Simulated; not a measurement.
# Ge_Al in Al2O3 (R-3c): charge-transition levels and formation energies

Charge states of Ge_Al in Al2O3 (R-3c), set against the band edges. Model: a cell of 80 host atoms with 1 Al taken out and 1 Ge put in.

Method: place-levels on PBEsol runs: charge-transition levels and formation energies with image-charge correction and potential alignment at the atomic sites; PAW set soft_1.

**Measured values to reproduce.**

“Multi-petahertz electron interference in Cr:Al2O3 solid-state material” (2018, pmc:5906618) quotes from earlier work for Al2O3, alpha (corundum) (high-purity reference sample): band gap (optical band gap of host from absorption) 8.7 eV [literature value quoted for a high-purity sample; optical absorption edge, temperature …].

This is a report of a sequence of runs, with most program output left out.

**1. Starting point**

The cell holds 80 atoms: 31 Al, 1 Ge and 48 O. Its edges and angles: a = 10.278 Å, b = 10.278 Å, c = 10.278 Å, α = 55.3°, β = 55.3°, γ = 55.3°. It derives from Al2O3 (space group R-3c). Nearest the centre at fractional (0.426, 0.426, 0.426): Ge2 at 0.00 Å, O49 at 1.86 Å, O20 at 1.86 Å, O26 at 1.86 Å, O47 at 1.97 Å, O25 at 1.97 Å, O18 at 1.97 Å, Al1 at 2.66 Å.

Coordinates:

Known beforehand: the electronic dielectric constant, (3.29, 3.29, 3.26), and the static one, (9.66, 9.66, 11.75), from a response run on this crystal (DFPT, PBEsol) at that run's own cell.

The cell's shortest repeat is 9.5 Å.

**2. What was run first**

Levels follow from differences of total energies between charge states, each relaxed by itself.

Random displacements of about 0.05 Å break the site symmetry at the start, so that the relaxation can reach a distorted minimum if there is one. Forces are taken at one point at (¼, ¼, ¼). The cell holds 1 electron more than the neutral one, with a uniform background that keeps it neutral on the whole.

The sampling was tested on the host first: at the k-points planned (1x1x1 shifted 0.25 0.25 0.25) its energy lies 0.004 eV an atom from the dense-mesh value, under the bound of 0.02 eV set for this test; that bounds the host's error, not the defect's.

One state's input; the others differ in charge, spin, start and seed, and in occupations where the table says so.

qm1.relax/input.yaml reads:

```yaml
crystal:
  lattice:
    - [2.38665266, 1.37793456, 4.33762254]
    - [-2.38665266, 1.37793456, 4.33762254]
    - [0.0, -2.75586912, 4.33762254]
  atoms:
    - { symbol: Al, position: [0.6479532, 0.6479532, 0.6479532] }
    - { symbol: Al, position: [0.8520468, 0.8520468, 0.8520468] }
    - { symbol: Al, position: [0.1479532, 0.1479532, 0.1479532] }
    - { symbol: Al, position: [0.3520468, 0.3520468, 0.3520468] }
    - { symbol: O, position: [0.44416831, 0.05583169, 0.75] }
    - { symbol: O, position: [0.94416831, 0.25, 0.55583169] }
    - { symbol: O, position: [0.05583169, 0.75, 0.44416831] }
    - { symbol: O, position: [0.75, 0.44416831, 0.05583169] }
    - { symbol: O, position: [0.25, 0.55583169, 0.94416831] }
    - { symbol: O, position: [0.55583169, 0.94416831, 0.25] }
  supercell: [2, 2, 2]
  defects: [{ substitution: { at: 1, symbol: Ge } }]
total_charge: -1
basis:
  ecutwfc: 420
  xc_grid: 2
hamiltonian:
  xc: pbesol
  pseudopotentials: { kind: paw, paw: { folder: soft_1 }, xc_functional: pbe }
kpoints:
  mp_grid: { grid: [1, 1, 1], shift: [0.25, 0.25, 0.25] }
scf:
  occupations: { method: fixed }
  max_iter: 100
output:
  forces: true
  charged_corrections: { epsilon: [3.29, 3.29, 3.26], static_epsilon: [9.66, 9.66, 11.75] }
relax:
  f_tol: 0.02
  max_steps: 80
  random_displacement: { amplitude: 0.05, seed: 7693 }
checkpoint:
  write: "../qm1.relax.run"
  compress: false
  write_wavefunctions: true
  write_every: 100000
```

Started as:

```sh
$ dft run input.yaml --threads 4 --pin off --max-ram 7536MiB --backend cpu --events-out ev --progress --plain --runs-dir out
```

The relaxed structure is kept and the sampling changed to a 2×2×2 shifted mesh.

The run of this state that the levels use, under PBEsol:

qm1.point/input.yaml reads:

```yaml
crystal:
  checkpoint: "../qm1.relax.run"
  host: checkpoint
total_charge: -1
basis:
  ecutwfc: 420
  xc_grid: 2
hamiltonian:
  xc: pbesol
  pseudopotentials: { kind: paw, paw: { folder: soft_1 }, xc_functional: pbe }
kpoints:
  mp_grid: { grid: [2, 2, 2], shift: [0.5, 0.5, 0.5] }
scf:
  occupations: { method: fermi_dirac, width: 0.01 }
  max_iter: 100
output:
  forces: true
  eigenvalues: true
  charged_corrections:
    epsilon: [3.29, 3.29, 3.26]
    static_epsilon: [9.66, 9.66, 11.75]
    defect_position: [0.426023, 0.426023, 0.426023]
  eigenstates: { localisation: true }
  populations: true
  band_densities: [{ bands: [v1, v1] }, { bands: [c1, c1] }]
  write_density: true
  write_potential: true
  volumetric_format: npy
checkpoint:
  read: "../qm1.relax.run"
  write: "../qm1.point.run"
  compress: false
  write_wavefunctions: false
  write_every: 100000
```

Relaxations under PBEsol at one point at (¼, ¼, ¼); times on 4 threads of Arm Neoverse V1, shared host:

```
charge  moment (μB)  occupations    outcome  steps  largest displacement against the far atoms (Å)     time
    −1            0        fixed  converged      8                                            0.31     76 s
     0            1        fixed  converged      6                                            0.15  1.9 min
    +1            0        fixed  converged      5                                            0.06     50 s
```

Single points under PBEsol at a 2×2×2 shifted mesh; times on 4 threads of Arm Neoverse V1, shared host:

```
charge  moment (μB)  occupations    outcome     time
    −1            0  fermi-dirac  converged     81 s
     0            1  fermi-dirac  converged  2.8 min
    +1            0  fermi-dirac  converged     88 s
```

Distances (Å) from Ge2 to the nearest atoms after relaxation with PBEsol:

```
charge  moment (μB)      1.      2.      3.      4.      5.      6.
    −1            0  O 2.06  O 2.06  O 2.06  O 2.30  O 2.30  O 2.30
     0            1  O 1.96  O 1.96  O 1.96  O 2.13  O 2.13  O 2.13
    +1            0  O 1.85  O 1.85  O 1.85  O 1.96  O 1.96  O 1.96
```

**3. place-levels, PBEsol**

A charged cell interacts with its images and the background, and its potential has another zero than the host's. place-levels removes the first by a point-charge model, screened by the static dielectric constant since the ions have relaxed around the charge, and the second by comparing potentials at atoms far from the defect.

The host is a run of the defect-free crystal in the same cutoffs, grids and k-points, so that basis and sampling errors cancel in part in the differences. The host is run in a cell of 10 atoms on a matching mesh. Its band edges are searched through the zone by a band path, so the gap is smaller than, or equal to, that on the mesh. Chemical potentials are energies per atom of Al (fcc) and Ge (diamond), run with the same functional and cutoff.

levels.point.yaml reads:

```yaml
host:
  run: host.point.run
states: [qm1.point.run, q0_M1.point.run, qp1.point.run]
geometry_from:
  qm1.point.run: qm1.relax.run
  q0_M1.point.run: q0_M1.relax.run
  qp1.point.run: qp1.relax.run
  host.point.run: host.relax.run
chemical_potentials:
  Al:
    energy: -524.554572
    dataset: <sha256 of the dataset>
  Ge:
    energy: -4253.503085
    dataset: "<sha256 of the dataset>"
epsilon: [3.29, 3.29, 3.26]
static_epsilon: [9.66, 9.66, 11.75]
vertical:
  - { from: qm1.point.run, to: qm1.point_neutral.run }
  - { from: qp1.point.run, to: qp1.point_neutral.run }
```

Started as:

```sh
$ dft place-levels levels.point.yaml -- --threads 4 --pin off --max-ram 7536MiB
```

It took 0.36 s on 4 threads of Arm Neoverse V1, shared host.

Levels between the charges placed, in eV above the valence top:

```
        gap (eV)  (+1/0)  (0/−1)
PBEsol      6.04    4.46    4.09
```

Corrections by state:

```
charge  moment (μB)  image terms and alignment (eV)  band filling (eV)                                ε used  over the lowest of its charge, as the program ranks them, band filling apart (eV)
    +1          0.0                           0.368                  -  principal values (9.66, 9.66, 11.75)                                                                              0.000
     0          1.0                           0.000                  -                                     -                                                                              0.000
    −1          0.0                           0.096                  -  principal values (9.66, 9.66, 11.75)                                                                              0.000
```

The charged structures listed were also run neutral, and place-levels reads from each pair, by the potential or the spins, how wide the charge is by which they differ; that can be the carrier of either run.

```
charge  rms radius (Å)  spread where it is widest against the cell (Å)  wide from (Å)  reading
    +1             2.4                                            1.41           1.36     wide
    −1             2.1                                            1.20           1.36   narrow
```

The neutral runs of these pairs need not share the spin of the lowest neutral state, and very wide values only mean spread over the cell.

From the program's caveats on the states, each cut to its opening words:

- charge +1: it parts from the run at its places by a charge that spreads by about 1.4 Å along one vector (1.4 Å or more is wide), by its potential at epsilon [3.29, 3.29, [...]
- charge −1: its alignment with the host at atomic sites is doubtful: the mean over the far sites moves by -0.0723 eV from their farther parts to their nearer, more than [...]
- charge −1: its displacements don't fall off away from the defect: farther atoms stand 0.014 Å off the host's places

The host's formation energy from the elements is -3.093 eV per atom; it sets how far the chemical potentials can move.

Limit set by the element alone; other compounds of these elements are not counted. Chemical potentials from the elements' reference states: Al 0.00 eV, O -5.15 eV, Ge 0.00 eV. Formation energy by charge state (Al-rich; gap 6.04 eV):

```
charge  at valence top (eV)  at conduction bottom (eV)  correction included (eV)
    +1                 1.72                       7.76                      0.37
     0                 6.18                       6.18                      0.00
    −1                10.27                       4.23                      0.10
```

(Fermi level (eV), lowest formation energy (eV)): (0.00, 1.72), (0.55, 2.27), (1.10, 2.82), (1.65, 3.37), (2.19, 3.91), (2.74, 4.46), (3.30, 5.02), (3.84, 5.57), (4.39, 5.88), (4.94, 5.33), (5.49, 4.78), (6.04, 4.23)

Limit set by the element alone; other compounds of these elements are not counted. Chemical potentials from the elements' reference states: O 0.00 eV, Al -7.73 eV, Ge 0.00 eV. Formation energies (O-rich), with the Fermi level at the valence top and at the conduction bottom (gap 6.04 eV):

```
charge  at valence top (eV)  at conduction bottom (eV)  correction included (eV)
    +1                -6.01                       0.03                      0.37
     0                -1.55                      -1.55                      0.00
    −1                 2.54                      -3.50                      0.10
```

| Fermi level (eV) | lowest formation energy (eV) |
| --- | --- |
| 0.00 | -6.01 |
| 0.55 | -5.46 |
| 1.10 | -4.91 |
| 1.65 | -4.37 |
| 2.19 | -3.82 |
| 2.74 | -3.27 |
| 3.30 | -2.72 |
| 3.84 | -2.17 |
| 4.39 | -1.86 |
| 4.94 | -2.40 |
| 5.49 | -2.95 |
| 6.04 | -3.50 |

**4. Effect of the sampling**

The relaxations' own energies give the levels at their sampling, for comparison.

levels.relax_mesh.yaml reads:

```yaml
host:
  run: host.relax.run
states: [qm1.relax.run, q0_M1.relax.run, qp1.relax.run]
chemical_potentials:
  Al:
    energy: -524.554572
    dataset: <sha256 of the dataset>
  Ge:
    energy: -4253.503085
    dataset: "<sha256 of the dataset>"
```

Started as:

```sh
$ dft place-levels levels.relax_mesh.yaml -- --threads 4 --pin off --max-ram 7536MiB
```

It took 0.12 s on 4 threads.

Levels between neighbouring charges, in eV above the valence top:

```
                        gap (eV)  (+1/0)  (0/−1)
one point at (¼, ¼, ¼)      6.04    4.40    4.02
  a 2×2×2 shifted mesh      6.04    4.46    4.09
```

Going from one point at (¼, ¼, ¼) to a 2×2×2 shifted mesh moves the levels that carry no band-filling term by up to 0.06 eV and formation energies against the elements by up to 0.11 eV.

**5. Outcome**

```
gap of the host                                                          : 6.04 eV (PBEsol)
level (plus 1/0)                                                         : 4.46 eV above the valence top, not a change between lowest states
level (0/minus 1)                                                        : 4.09 eV above the valence top, not a change between lowest states
level (plus 1/minus 1)                                                   : 4.27 eV above the valence top
lowest of the charges placed, just above the valence top (0.02 eV)       : +1
lowest of the charges placed, just below the conduction bottom (0.02 eV) : −1
lowest formation energy at mid-gap of the charges run, Al-rich           : 4.74 eV
lowest formation energy at mid-gap of the charges run, O-rich            : -2.99 eV
```

In words: Of the charges placed (−1, 0 and +1), the lowest changes at 4.27 eV (+1/−1) above the valence top, in a gap of 6.04 eV. (+1/−1) passes over charge 0, which lies 0.19 eV above the two there; a lower structure or spin state of it, if missed, would change that. Charges above +1 and below −1 were not placed, so these runs say nothing of levels that involve them. States placed: +1 at 0 μB; 0 at 1 μB; −1 at 0 μB. Other spin states or structures, where not listed, weren't placed. Ge is taken at its element; compounds, which aren't counted here, bound the chemical potentials and would shift these formation energies. The lowest formation energy (O-rich) is negative across the gap, so the defect would form by itself: these chemical potentials lie beyond what competing compounds allow, or the host is unstable against it. Going from one point at (¼, ¼, ¼) to a 2×2×2 shifted mesh moves the levels that carry no band-filling term by up to 0.06 eV and formation energies against the elements by up to 0.11 eV. The program doubts the alignment of potentials for at least one state, a sign that the cell is small. Limits: PBEsol makes the gap too small and tends to spread out bound carriers; where a gas molecule sets a chemical potential or the host's formation energy, its binding is uncorrected.

Calculation against experiment:

| quantity | measured | PBEsol |
| --- | --- | --- |
| band gap (least gap of the host; the measured gap is an optical one, which needn't be the least gap) (eV) | 8.7 | 6.04 (-2.66 eV) |

Measured values from pmc:5906618 (2018).

How well it matches: The band gap is off by -2.66 eV: a clear miss. Local and semilocal functionals usually give gaps below the measured ones. An optical gap can lie under the band gap by the exciton's binding. Zero-point and thermal motion shift the measured gap.

[Logs are printed without paths, hosts, clocks, repeated set-up lines and the standing remarks that a program may print on its own settings, such as how far it seeks lower states.]

[Hosts, paths, dates, database ids (printed as entryN), source tags and the programs' standing remarks are cut or masked in the printed files.]

[Where a table of states has a column of steps, it counts the stored structures, which are thinned; the runs took as many ionic steps or more.]

[A defect's name tells the site on which it was built; relaxed atoms can leave that site.]

[For some hosts the program warned that the k-mesh of the response run may be too coarse for force constants and the static dielectric constant; such warnings are not shown here.]
